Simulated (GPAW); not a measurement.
# A resonance of the Ti K edge of TiC (Fm-3m) against bond length

The cell was scaled uniformly, with the atoms at fixed fractional places, and the Ti K spectrum of atom 1 (6 C at 2.16 Å (octahedral, site symmetry m-3m) at V × 1) was computed each time (GPAW, PBE, excited-electron core hole (neutral cell), 16-atom cell with 6.1 Å between holes, 7×7×7 k points, dipole transitions, Gaussian full width 0.94 eV up to 4 eV, rising linearly to 3.5 eV at 25 eV). One of the maxima over 12 eV that can be followed through the series is drawn at random; its energy counts from each run's own zero, the lowest empty level, and is refined by a parabola through three grid points.

| volume | nearest distance R (Å) | maximum (eV) |
| --- | --- | --- |
| V × 0.94 | 2.115 | 15.21 |
| V × 0.97 | 2.137 | 14.86 |
| V × 1 | 2.159 | 14.56 |
| V × 1.03 | 2.181 | 14.24 |
| V × 1.06 | 2.202 | ? |

The database entry behind the starting cell differs from later determinations by our own check (0.1 to 0.3 % short, probably kX units), so it need not match the best structure at ambient conditions.

Q: A scattering resonance should follow E = a + b/R². Fit this to the given rows and predict the maximum at V × 1.06.

With x = 1/R²: 0.22355, 0.21897, 0.21453 and 0.21023 Å⁻², mean 0.21682; the mean of E is 14.718 eV. Σ(x − x̄)(E − Ē) = 0.007128 and Σ(x − x̄)² = 9.859e-05, so b = 72.3 eV Å² and a = 14.718 − 72.3 × 0.21682 = -0.96 eV. The line passes the given rows within 0.01 eV. At R = 2.202 Å, x = 0.20624 and E = 13.95 eV. The run gives 13.93 eV: the extrapolation misses by +0.02 eV, against a total move of 1.28 eV over the series. The offset a shouldn't be read as the rule's energy origin: the zero itself moves with volume. Over so small a range of R any smooth trend fits this form. Quadrupole 1s→3d transitions, which feed the pre-edge, are not in the dipole spectrum. The holes are only 6.1 Å apart, so the shape is probably not converged with cell size; no larger cell was run here.

Measured cost of this study's runs, whether or not they are used above (GPAW, PBE, TiC, cutoff 430 eV), all on 4 MPI ranks of Arm Neoverse V2, shared host:

| run | atoms | k-mesh | spectrum's k-mesh | empty bands | core hole | wall time |
| --- | --- | --- | --- | --- | --- | --- |
| SCF | 2 | 10×10×10 | – | – | – | 3.8 s |
| core-level spectrum | 16 | 5×5×5 | 7×7×7 | 139 | XCH | 1.9 min |
| core-level spectrum | 16 | 5×5×5 | 7×7×7 | 133 | XCH | 1.9 min |
| core-level spectrum | 16 | 5×5×5 | 7×7×7 | 136 | XCH | 1.8 min |
| core-level spectrum | 16 | 5×5×5 | 7×7×7 | 142 | XCH | 2.3 min |
| core-level spectrum | 16 | 5×5×5 | 7×7×7 | 144 | XCH | 2.1 min |

[Hosts, paths, dates, database ids (printed as entryN), source tags and the programs' standing remarks are cut or masked in the printed files.]

[Lists of maxima count a maximum above −3 eV only where it reaches 4 % of the highest in the window and stands out from its surroundings by 2 % of it (1.5 % where it reaches 55 %); shoulders and weaker maxima are passed over, and of the rest the first, up to two pre-edge ones and the few strongest are named.]
